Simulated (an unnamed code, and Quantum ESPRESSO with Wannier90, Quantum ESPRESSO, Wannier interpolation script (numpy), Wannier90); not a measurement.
## ZrRu: Hall conductivities by two programs

The same cell of ZrRu goes through two programs. Which numbers are robust?

Program: unnamed code, and Quantum ESPRESSO with Wannier90. Level of theory: PBE, plane waves, spinors with spin–orbit coupling; Wannier interpolation. Results are calculated unless marked as measured.

### Step 1. Starting point

It takes space group Pm-3m (No. 221, cubic). Conventional cell: a = 3.253 Å, b = 3.253 Å, c = 3.253 Å, α = 90.00°, β = 90.00°, γ = 90.00°. Nearest to Zr lie 8 Ru at 2.82 Å. Nearest to Ru lie 8 Zr at 2.82 Å. Farther neighbours are not listed.

Structure file:

```cif
data_structure
_symmetry_space_group_name_H-M 'P 1'
_symmetry_Int_Tables_number 1
_cell_length_a 3.2530
_cell_length_b 3.2530
_cell_length_c 3.2530
_cell_angle_alpha 90.000
_cell_angle_beta 90.000
_cell_angle_gamma 90.000
_cell_volume 34.42
loop_
_atom_site_label
_atom_site_type_symbol
_atom_site_fract_x
_atom_site_fract_y
_atom_site_fract_z
_atom_site_occupancy
Zr1 Zr 0.50000 0.50000 0.50000 1
Ru2 Ru 0.00000 0.00000 0.00000 1
```

The cell is taken from the Crystallography Open Database. 

### Step 2. SCF on spinors, the unnamed code

Without spin–orbit coupling the spin Hall conductivity of a non-magnetic crystal vanishes, so the run uses two-component states. It also sets the energy scale for the windows of the Wannier step. A path through the zone is solved too, as a test for the model.

Contents of input.yaml:

```yaml
crystal:
  lattice:
    - [3.253, 0.0, 0.0]
    - [0.0, 3.253, 0.0]
    - [0.0, 0.0, 3.253]
  atoms:
    - { symbol: Zr, position: [0.5, 0.5, 0.5] }
    - { symbol: Ru, position: [0.0, 0.0, 0.0] }
kpoints:
  mp_grid: { grid: [7, 7, 7] }
  band_path:
    path:
      - [0.0, 0.0, 0.0]
      - [0.0, 0.5, 0.0]
      - [0.5, 0.5, 0.0]
      - [0.0, 0.0, 0.0]
      - [0.5, 0.5, 0.5]
      - [0.0, 0.5, 0.0]
    npoints: 15
scf:
  occupations: { method: fermi_dirac, width: 0.05 }
  n_extra_bands: 26
  max_iter: 120
hamiltonian:
  xc: pbe
  pseudopotentials: { kind: nc_fr }
magnetization:
  noncollinear: true
  spin_orbit: true
basis:
  ecutwfc: 910.0
output:
  write_bands: true
  eigenvalues: true
checkpoint:
  write: ck
```

Launch:

```console
> dft run input.yaml --threads 2 --pin off --max-ram 6144MiB --backend cpu --events-out ev --progress --plain --runs-dir out
```

Numbers of over 12 decimals in the logs are rounded to 6 here.

Output:

```text
Warning: basis.ecutwfc = 910 eV is below the records' recommended 1142.878222 eV, and the density's cutoff is lower with it unless basis.ecutrho_ratio is high enough to keep the records' density cutoff: compare with a run at a higher cutoff
scf.n_extra_bands = 26 over 28 filled bands (N_el = 28.0): the run solves 54 bands
Engine: dft, aarch64-unknown-linux-gnu
Pseudopotentials: kind: nc_fr
[...]
k-point 0: bands = [... 24 lower, 17.3942, 17.3942, 17.5786, 17.5786, 20.8607, 20.8607, 20.8607, 20.8607, ... 22 higher]
  k-point 1: bands = [... 24 lower, 17.4282, 17.4282, 17.6235, 17.6235, 20.4046, 20.4046, 21.0190, 21.0190, ... 22 higher]
  k-point 2: bands = [... 24 lower, 17.4266, 17.4266, 17.8738, 17.8738, 19.3129, 19.3129, 21.1140, 21.1140, ... 22 higher]
  k-point 19: bands = [... 24 lower, 17.1847, 17.1847, 17.2635, 17.2635, 19.4021, 19.4021, 19.4358, 19.4358, ... 22 higher]
[key lines of the parts left out:]
SCF converged after 7 iterations
Magnetization: |M| = 0.0000 μB,  M = (+0.0000, +0.0000, +0.0000) μB
Free energy (F): -4129.165946 eV
Fermi energy:    19.017139 eV
```

Run time: 28 s. Hardware: 2 threads of Arm Neoverse V2, shared host; peak memory 0.62 GiB.

Read from the output:

- Fermi energy: 19.02 eV

The run, held to time reversal, converged; its Fermi energy lies at 19.02 eV on this program's zero.

The cutoff lies under the one recommended for these potentials, to save time; total energies need not be converged at it.

### Step 3. The Wannier set

Hall sums need up to millions of k-points, far too many to solve directly. Wannier functions carry the Hamiltonian from a coarse mesh to any point. States in the frozen window are kept exactly on the mesh, and the wide outer window gives the s and p orbitals states to project on.

Trial orbitals: Zr 5s, Zr 5p, Zr 4d, Ru 5s, Ru 5p and Ru 4d (36 spinor functions). The windows are counted from the Fermi energy of the run before: outer to 37.3 eV above it, frozen to 3.0 eV.

input.yaml, the sections that differ from step 2:

```yaml
kpoints:
  mp_grid: { grid: [7, 7, 7] }
checkpoint:
  read: ck
  post_process_only: true
output:
  wannier:
    kmesh: [4, 4, 4]
    projections:
      - { species: Zr, l: s, shell: 5 }
      - { species: Zr, l: p, shell: 5 }
      - { species: Zr, l: d, shell: 4 }
      - { species: Ru, l: s, shell: 5 }
      - { species: Ru, l: p, shell: 5 }
      - { species: Ru, l: d, shell: 4 }
    seedname: w
    disentanglement: { window: [12.19, 56.34], frozen_window: [12.19, 22.02] }
# crystal, scf, hamiltonian, magnetization, basis: as in step 2
```

Output:

```text
[...]
Zr: the file doesn't list 5p, so it is added from the neutral free atom
Ru: the file doesn't list 5p, so it is added from the neutral free atom
[...]
Crystal: 2 atoms, lattice volume = 34.423 Å³
Basis set: ecut = 910 eV, 2109 PW (Γ)
Bands: 54, of which v1, the nominal top of the filled ones, is band 28 counted from 1 (27 counted from 0)
Symmetry: 48 space group operations + 48 with time reversal
[...]
--- Band table (eV; the first three rows and the last of 20) ---
  k-point 0: bands = [... 24 lower, 17.3942, 17.3942, 17.5786, 17.5786, 20.8607, 20.8607, 20.8607, 20.8607, ... 22 higher]
  k-point 1: bands = [... 24 lower, 17.4282, 17.4282, 17.6235, 17.6235, 20.4046, 20.4046, 21.0190, 21.0190, ... 22 higher]
  k-point 2: bands = [... 24 lower, 17.4266, 17.4266, 17.8738, 17.8738, 19.3129, 19.3129, 21.1140, 21.1140, ... 22 higher]
  k-point 19: bands = [... 24 lower, 17.1847, 17.1847, 17.2635, 17.2635, 19.4021, 19.4021, 19.4358, 19.4358, ... 22 higher]
[key lines of the parts left out:]
Magnetization: |M| = 0.0000 μB,  M = (+0.0000, +0.0000, +0.0000) μB
Free energy (F): -4129.165946 eV
Fermi energy:    19.017139 eV
```

Run time: 68 s. Hardware: 2 threads; peak memory 0.96 GiB.

The run warns that some states missed the solver's threshold; the test on the path below shows whether that reached the model.

The run wrote the overlaps, projections and energies for the next step.

### Step 4. Sums over the zone

Now the model is summed over the zone. Several meshes show the convergence; the finer ones use the symmetry of the state to skip equivalent points.

A script picks the subspace from the projections, lowers the spread by a short descent, and takes spin and orbital operators from the orthonormalised projections. Pairs of states closer than 0.02 eV are damped in the spin and orbital sums (the key broadening serves the optics alone). Meshes are rounded to multiples of the Wannier mesh, and the results are averaged over the point group, which imposes its zeros and equalities. The tops of the windows are set anew from the energies on the Wannier mesh. The key l_leaves_out drops the listed p shells from the orbital operator. 

Contents of berry.in:

```
seed = w
model = projections
fermi_energy = 19.01714
temperature = 300
threads = 2
electrons = 12
meshes = 24 24 24  52 52 52  76 76 76
reduce_mesh = true
outer_window = 12.19 55.97
frozen_window = 12.19 22.02
subspace_iterations = 15
spread_steps = 150
start = atomic
l_leaves_out = 2 5  # p shells of the metals
broadening = 0.1
bands_file = bands.tsv
path = 0 0 0  0 0.5 0  0.5 0.5 0  0 0 0  0.5 0.5 0.5  0 0.5 0
check_window = 1.5
```

Launch:

```console
> python berry.py berry.in
```

Output:

```text
Wannier interpolation of Berry-phase quantities

 bands 88, functions 36, k-points 64 (4 4 4), neighbours 6
 states in the outer window: 62 to 70; frozen: 16 to 20
 subspace: Omega_I = 34.4360 A^2 after 15 iterations; least singular value of the projections 3.31e-02; spread descent 42 steps; share on the trial orbitals 0.9841
 total spread 55.0488 A^2
   n      centre (A)                     spread (A^2)
   1    1.6265    1.6265    1.6265     1.8553
   2    1.6265    1.6265    1.6265     1.8553
   3    1.6265    1.6265    1.6265     2.3779
   4    1.6265    1.6265    1.6265     2.3779
   5    1.6265    1.6265    1.6265     2.3786
   6    1.6265    1.6265    1.6265     2.3786
[...]
sums are averaged over 96 operations of the point group (48 with time reversal)
 Fermi level of the model for 12 electrons at 300 K: 19.0828 eV (+66 meV from the typed one)

 bands on the path within 1.5 eV of the Fermi level: miss against the run's own, r.m.s. 29.7 meV, largest 142 meV (724 levels)
 model ready after 9 s

 anomalous Hall conductivity at the Fermi level (S/cm)
   mesh            T = 0: yz          zx          xy    |  T: yz          zx          xy       seconds   points summed
   24   24   24          0.0         0.0         0.0  |         0.0         0.0         0.0      16.2     13824
   52   52   52          0.0         0.0         0.0  |         0.0         0.0         0.0       6.4      5376
   76   76   76          0.0         0.0         0.0  |         0.0         0.0         0.0      16.7     14080
 mesh 24 24 24: spin Hall z:xy x:yz y:zx     110.8     110.8     110.8; orbital    3075.9    3075.9    3075.9; Nernst   0.000   0.000   0.000
 mesh 52 52 52: spin Hall z:xy x:yz y:zx      94.1      94.1      94.1; orbital    3082.8    3082.8    3082.8; Nernst   0.000   0.000   0.000
 mesh 76 76 76: spin Hall z:xy x:yz y:zx     101.7     101.7     101.7; orbital    3058.9    3058.9    3058.9; Nernst   0.000   0.000   0.000
 largest part removed by the averaging on the shifted mesh 24 24 24 (noise of model and mesh): ahc 0, shc 12, ohc 55

 at the Fermi level, T = 300 K: states below 12.000, density of states 0.503 /eV a cell
[...]
plasma energies xx yy zz (eV):    4.783    4.783    4.783
[...]
spin Hall conductivity ((hbar/e) S/cm); rows current, columns field
   x         0.0        0.0        0.0
             0.0        0.0      101.7
             0.0     -101.7        0.0
   y         0.0        0.0     -101.7
             0.0        0.0        0.0
           101.7        0.0        0.0
   z         0.0      101.7        0.0
          -101.7        0.0        0.0
             0.0        0.0        0.0
 orbital (atom-centred) Hall conductivity ((hbar/e) S/cm); rows current, columns field
   x         0.0        0.0        0.0
             0.0        0.0     3058.9
             0.0    -3058.9        0.0
   y         0.0        0.0    -3058.9
             0.0        0.0        0.0
          3058.9        0.0        0.0
   z         0.0     3058.9        0.0
         -3058.9        0.0        0.0
             0.0        0.0        0.0
[...]
done after 49 s
```

Elapsed: 49 s, on 2 threads; peak memory 0.34 GiB.

Counting electrons on the dense mesh moves the Fermi energy by +66 meV from the typed one; the mesh and smearing of the self-consistent run and the miss of the model all enter. All sums of the script use the moved value.

The model follows the run's bands within 1.5 eV of the Fermi energy to 30 meV r.m.s. and 142 meV at worst, inside the 50 and 400 meV that were set as limits.

On the meshes from coarse to fine the spin Hall component z:xy at 300 K reads 111, 94 and 102 (hbar/e) S/cm. The last step changes it by about 7 %.

T = 300 K, mesh [76, 76, 76]. Spin Hall conductivity, z:xy = x:yz = y:zx against shift of the Fermi energy, zero at the neutral filling:

| shift of the Fermi energy (eV) | spin Hall conductivity, z:xy = x:yz = y:zx ((hbar/e) S/cm) |
| --- | --- |
| -1.50 | 394 |
| -1.35 | 183 |
| -1.20 | 146 |
| -1.05 | 109 |
| -0.95 | 104 |
| -0.80 | 69.6 |
| -0.65 | 56.4 |
| -0.50 | 51.6 |
| -0.35 | 54.3 |
| -0.20 | 62.5 |
| -0.05 | 85.9 |
| 0.00 | 102 |
| 0.05 | 134 |
| 0.20 | 131 |
| 0.35 | 288 |
| 0.50 | 1031 |
| 0.65 | 522 |
| 0.80 | 423 |
| 0.95 | 491 |
| 1.05 | 534 |
| 1.20 | 417 |
| 1.35 | 210 |
| 1.50 | 162 |

### Step 5. SCF on spinors, Quantum ESPRESSO

The second program starts from the same cell.

Contents of scf.in:

```
&control
  calculation = 'scf', prefix = 'w', outdir = './tmp', pseudo_dir = './pseudo'
/
&system
  ibrav = 0, nat = 2, ntyp = 2
  ecutwfc = 71
  occupations = 'smearing', smearing = 'fd', degauss = 0.003675
  nbnd = 55
  noncolin = .true., lspinorb = .true.
/
&electrons
  conv_thr = 1e-09, mixing_beta = 0.4, mixing_mode = 'plain', electron_maxstep = 100
/
CELL_PARAMETERS angstrom
 3.25300000 0.00000000 0.00000000
 0.00000000 3.25300000 0.00000000
 0.00000000 0.00000000 3.25300000
ATOMIC_SPECIES
 Zr 1.0 Zr.upf
 Ru 1.0 Ru.upf
ATOMIC_POSITIONS crystal
 Zr 0.50000000 0.50000000 0.50000000
 Ru 0.00000000 0.00000000 0.00000000
K_POINTS automatic
 7 7 7 0 0 0
```

Launch:

```console
> OMP_NUM_THREADS=1 mpirun -n 2 pw.x -nk 2 -in scf.in > scf.out
```

Output:

```text
[excerpt: banner, timings and solver notes left out]
Program PWSCF v.7.5 starts
     bravais-lattice index     =            0
     lattice parameter (alat)  =       6.1473  a.u.
     unit-cell volume          =     232.2998 (a.u.)^3
     number of atoms/cell      =            2
     number of atomic types    =            2
     number of electrons       =        28.00
     number of Kohn-Sham states=           55
[...]
Called by electrons:
     Called by c_bands:
     Called by *egterg:
     Called by h_psi:
     General routines
     Parallel routines
=------------------------------------------------------------------------------=
   JOB DONE.
=------------------------------------------------------------------------------=
=------------------------------------------------------------------------------=
   JOB DONE.
=------------------------------------------------------------------------------=
[key lines of the parts left out:]
!    total energy              =    -303.48903490 Ry
the Fermi energy is    19.0177 ev
convergence has been achieved in  11 iterations
```

This step gave:

```
Fermi energy : 19.02 eV
```

The run, held to time reversal, converged; its Fermi energy lies at 19.02 eV on this program's zero.

### Step 6. States on the Wannier mesh

This interface needs every point of a uniform mesh, without symmetry, and many empty states for the outer window.

Contents of nscf.in:

```
&control
  calculation = 'nscf', prefix = 'w', outdir = './tmp', pseudo_dir = './pseudo', verbosity = 'low'
/
&system
  ibrav = 0, nat = 2, ntyp = 2
  ecutwfc = 71
  occupations = 'smearing', smearing = 'fd', degauss = 0.003675
  nbnd = 90
  noncolin = .true., lspinorb = .true.
  nosym = .true., noinv = .true.
/
&electrons
  conv_thr = 1e-09, mixing_beta = 0.4, mixing_mode = 'plain', electron_maxstep = 100, diago_full_acc = .true.
/
CELL_PARAMETERS angstrom
 3.25300000 0.00000000 0.00000000
 0.00000000 3.25300000 0.00000000
 0.00000000 0.00000000 3.25300000
ATOMIC_SPECIES
 Zr 1.0 Zr.upf
 Ru 1.0 Ru.upf
ATOMIC_POSITIONS crystal
 Zr 0.50000000 0.50000000 0.50000000
 Ru 0.00000000 0.00000000 0.00000000
K_POINTS crystal
64
 0.0000000000 0.0000000000 0.0000000000 0.01562500
 0.0000000000 0.0000000000 0.2500000000 0.01562500
 0.0000000000 0.0000000000 0.5000000000 0.01562500
 ... (the rest of the uniform mesh)
```

Launch:

```console
> OMP_NUM_THREADS=1 mpirun -n 2 pw.x -nk 2 -in nscf.in > nscf.out
```

Output:

```text
[excerpt: banner, timings and solver notes left out]
[banner, memory and clock lines left out]
     bravais-lattice index     =            0
     lattice parameter (alat)  =       6.1473  a.u.
     unit-cell volume          =     232.2998 (a.u.)^3
     number of atoms/cell      =            2
     number of atomic types    =            2
     number of electrons       =        28.00
     number of Kohn-Sham states=           90
     kinetic-energy cutoff     =      71.0000  Ry
     charge density cutoff     =     284.0000  Ry
[...]
39.9408  39.9408  45.2802  45.2802  45.3017  45.3017  45.3423  45.3423
    47.4218  47.4218  47.5571  47.5571  47.6944  47.6944  48.5866  48.5866
    51.1113  51.1113  51.1174  51.1174  55.7446  55.7446  55.8865  55.8865
    55.9753  55.9753  58.9360  58.9360  59.0230  59.0230  60.4178  60.4178
    60.5616  60.5616
     the Fermi energy is    19.1060 ev
     (compare with:    19.0177 eV, computed in scf)
     XML data file, pseudopotentials, collected wavefunctions
```

### Step 7. Overlaps, projections and spin matrices

Overlaps between neighbouring points give spreads and the position operator; the spin matrices serve the spin current.

Contents of pw2wan.in:

```
&inputpp
  outdir = './tmp', prefix = 'w', seedname = 'w'
  write_mmn = .true., write_amn = .true., write_spn = .true., spn_formatted = .true.
/
```

Launch:

```console
> OMP_NUM_THREADS=1 mpirun -n 2 pw2wannier90.x -in pw2wan.in > pw2wannier90.out
```

Output:

```text
[excerpt: banner, timings and solver notes left out]
[banner, memory and clock lines left out]
     Reading nscf_save data
     ./tmp/w.save/
     IMPORTANT: XC functional enforced from input :
     Exchange-correlation= PBE
                           (   1   4   3   4   0   0   0)
     Any further DFT definition will be discarded
     Please, verify this is what you really want
     Reading collected, re-writing distributed wavefunctions
      Spin CASE ( non-collinear )
  Wannier mode is: standalone
  -----------------
  *** Reading nnkp
  -----------------
[...]
0.500000    0.500000    0.500000  1  1  1    1.000000
[... cut ...]
  *** Compute  A projections
  Number of local k points =       64
  AMN calculated
  ---------------
  *** Compute  M
  ---------------
  Number of local k points =       64
  MMN calculated
  ------------------
  *** Compute  Spin
  ------------------
  Number of local k points =       64
  SPIN calculated
  *** Orbital terms are not computed
  *** SHC terms are not computed
  ----------------
  *** Write bands
  ----------------
  *** Plot info is not printed
  *** Parity info is not printed
  ------------
  *** Stop pp
  ------------
     Internal routines:
     Internal routines:
```

### Step 8. Wannier90

The subspace is chosen for smoothness across the zone with the frozen states kept; with no localisation steps the functions are the projections of the trial orbitals on that subspace.

Contents of w.win:

```
num_wann = 36
num_bands = 74
exclude_bands = 1-16
dis_win_max = 58.05
dis_froz_max = 22.02
dis_num_iter = 100
dis_conv_tol = 1e-7
dis_mix_ratio = 0.8
num_iter = 0
conv_tol = 1e-6
conv_window = 4
num_print_cycles = 50
guiding_centres = true
spinors = true
spn_formatted = true
write_u_matrices = true
begin projections
f=0.500000,0.500000,0.500000:s;p;d
f=0.000000,0.000000,0.000000:s;p;d
end projections
begin unit_cell_cart
ang
 3.25300000 0.00000000 0.00000000
 0.00000000 3.25300000 0.00000000
 0.00000000 0.00000000 3.25300000
end unit_cell_cart
begin atoms_frac
Zr 0.50000000 0.50000000 0.50000000
Ru 0.00000000 0.00000000 0.00000000
end atoms_frac
mp_grid = 4 4 4
begin kpoints
 0.0000000000 0.0000000000 0.0000000000
 0.0000000000 0.0000000000 0.2500000000
 0.0000000000 0.0000000000 0.5000000000
 ... (the rest of the uniform mesh)
end kpoints
```

Launch:

```console
> OMP_NUM_THREADS=1 mpirun -n 2 wannier90.x w > wannier90.out
```

Output:

```text
[excerpt: banners, tables of k-points and intermediate centres left out]
                                    SYSTEM
                                    ------
                              Lattice Vectors (Ang)
                    a_1     3.253000   0.000000   0.000000
                    a_2     0.000000   3.253000   0.000000
                    a_3     0.000000   0.000000   3.253000
                   Unit Cell Volume:      34.42328  (Ang^3)
                        Reciprocal-Space Vectors (Ang^-1)
                    b_1     1.931505   0.000000   0.000000
[...]
 All done: wannier90 exiting
```

Wannier90's subspace iteration was stopped at its cap, which is common practice; the check of the interpolation is the first test of the model.

Numbers from this step:

```
gauge-invariant spread : 33.40 Å²
diagonal spread        : 1.97e-4 Å²
off-diagonal spread    : 22.88 Å²
total spread           : 56.29 Å²
```

Interpolated by postw90 (geninterp) along a path through the zone, the model misses the run's bands near the Fermi energy by 24 meV r.m.s. (149 meV at most).

(Continued in part 2 of 2.)

[Logs and program files are shortened in this print: banners, set-up blocks, solver, clock and traceback lines can be left out without a mark of their own.]

[Logs are printed without paths, hosts, clocks, repeated set-up lines and the standing remarks that a program may print on its own settings, such as how far it seeks lower states.]

[Hosts, paths, dates, database ids (printed as entryN), source tags and the programs' standing remarks are cut or masked in the printed files.]

[Where a cell is said to come from a database of computed structures, the database is the Materials Project.]

[Lattice constants of own cells that a recipe calls measured were typed without a cited source.]
